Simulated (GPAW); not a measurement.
Consider HgO (P3_121).

```cif
data_structure
_symmetry_space_group_name_H-M 'P 1'
_symmetry_Int_Tables_number 1
_cell_length_a 3.6150
_cell_length_b 3.6150
_cell_length_c 8.8354
_cell_angle_alpha 90.000
_cell_angle_beta 90.000
_cell_angle_gamma 120.000
_cell_volume 99.99
loop_
_atom_site_label
_atom_site_type_symbol
_atom_site_fract_x
_atom_site_fract_y
_atom_site_fract_z
_atom_site_occupancy
Hg1 Hg 0.75973 0.00000 0.83333 1
Hg2 Hg 0.00000 0.75973 0.16667 1
Hg3 Hg 0.24027 0.24027 0.50000 1
O4 O 0.45939 0.00000 0.33333 1
O5 O 0.00000 0.45939 0.66667 1
O6 O 0.54061 0.54061 0.00000 1
```

Absorber: atom 4, with 2 Hg at 2.06 Å (bent, 107°, site symmetry 2). Method: GPAW, LDA, full core hole (charged cell), 24-atom cell with 7.2 Å between holes, 3×3×3 k points, dipole transitions, Gaussian full width 0.9 eV up to 4 eV, rising linearly to 3.5 eV at 25 eV, without spin-orbit coupling.

**Question.** Where do the maxima of the O K edge fall?

Main maxima up to 24 eV above the zero (height): 1.9 eV (2.79), 4.9 eV (1.29), 9.3 eV (0.57), 11.7 eV (0.61) and 21.3 eV (1.43). A K edge sees empty p states on the absorber. The total-energy difference plus the lowest empty eigenvalue puts the zero at 533.40 eV. One term is added: -8.83 eV, since the hole is spin-paired here and a spin-polarised one costs that much less in the free atom (computed apart). The photon energy is then 524.57 eV. The functional and the charged cell's background leave an error in such absolute values: in the free atom LDA prices this hole 4.1 eV below PBE (computed apart), and PBE is itself good to a few eV.

The O K spectrum (energy from the lowest empty level; intensity scaled to a mean of 1 over the first 20 eV; polarised curves are means over the symmetry-equivalent atoms):

```
E (eV)  isotropic  ε ⊥ c  ε ∥ c
  -2.0       0.00   0.00   0.00
  -1.0       0.00   0.01   0.00
   0.0       0.51   0.70   0.11
   1.0       1.73   1.66   1.87
   2.0       2.79   1.86   4.64
   3.0       1.82   1.45   2.57
   4.0       1.06   1.09   1.00
   5.0       1.28   1.43   0.99
   6.0       1.16   1.10   1.26
   7.0       0.75   0.69   0.87
   8.0       0.47   0.46   0.48
   9.0       0.55   0.58   0.49
  10.0       0.51   0.47   0.58
  11.0       0.54   0.38   0.87
  12.0       0.60   0.45   0.91
  13.0       0.54   0.48   0.66
  14.0       0.61   0.59   0.65
  15.0       0.69   0.72   0.63
  16.0       0.78   0.85   0.62
  17.0       0.90   1.03   0.65
  18.0       1.05   1.21   0.75
  19.0       1.20   1.36   0.89
  20.0       1.32   1.47   1.03
  21.0       1.42   1.53   1.19
  22.0       1.39   1.44   1.27
  23.0       1.15   1.15   1.16
  24.0       0.86   0.83   0.92
  25.0       0.65   0.61   0.71
  26.0       0.56   0.52   0.64
  27.0       0.55   0.49   0.66
  28.0       0.57   0.50   0.70
  29.0       0.61   0.55   0.72
  30.0       0.64   0.61   0.72
  31.0       0.68   0.65   0.74
  32.0       0.71   0.66   0.82
```

The mesh is coarse (0.33 Å⁻¹ between points), so small maxima may be mesh ripples. Lifetime broadening is put in by hand, and intensities beyond about 20 eV depend on it and on the partial waves. The structure is a computed Materials Project entry and may be a hypothetical form.

Wall times of the underlying runs (GPAW, LDA, HgO, cutoff 500 eV), all on 4 MPI ranks of Arm Neoverse V1, shared host:

| run | atoms | k-mesh | spectrum's k-mesh | empty bands | core hole | wall time |
| --- | --- | --- | --- | --- | --- | --- |
| SCF | 6 | 8×8×3 | – | – | – | 63 s |
| core-level spectrum | 24 | 3×3×2 | 3×3×3 | 240 | FCH | 18 min |

[Banner, clock and machine lines of the logs are left out without a mark of their own.]

[Logs are printed without paths, hosts, clocks, repeated set-up lines and the standing remarks that a program may print on its own settings, such as how far it seeks lower states.]

[Hosts, paths, dates, database ids (printed as entryN), source tags and the programs' standing remarks are cut or masked in the printed files.]

[Lists of maxima count a maximum above −3 eV only where it reaches 4 % of the highest in the window and stands out from its surroundings by 2 % of it (1.5 % where it reaches 55 %); shoulders and weaker maxima are passed over, and of the rest the first, up to two pre-edge ones and the few strongest are named.]
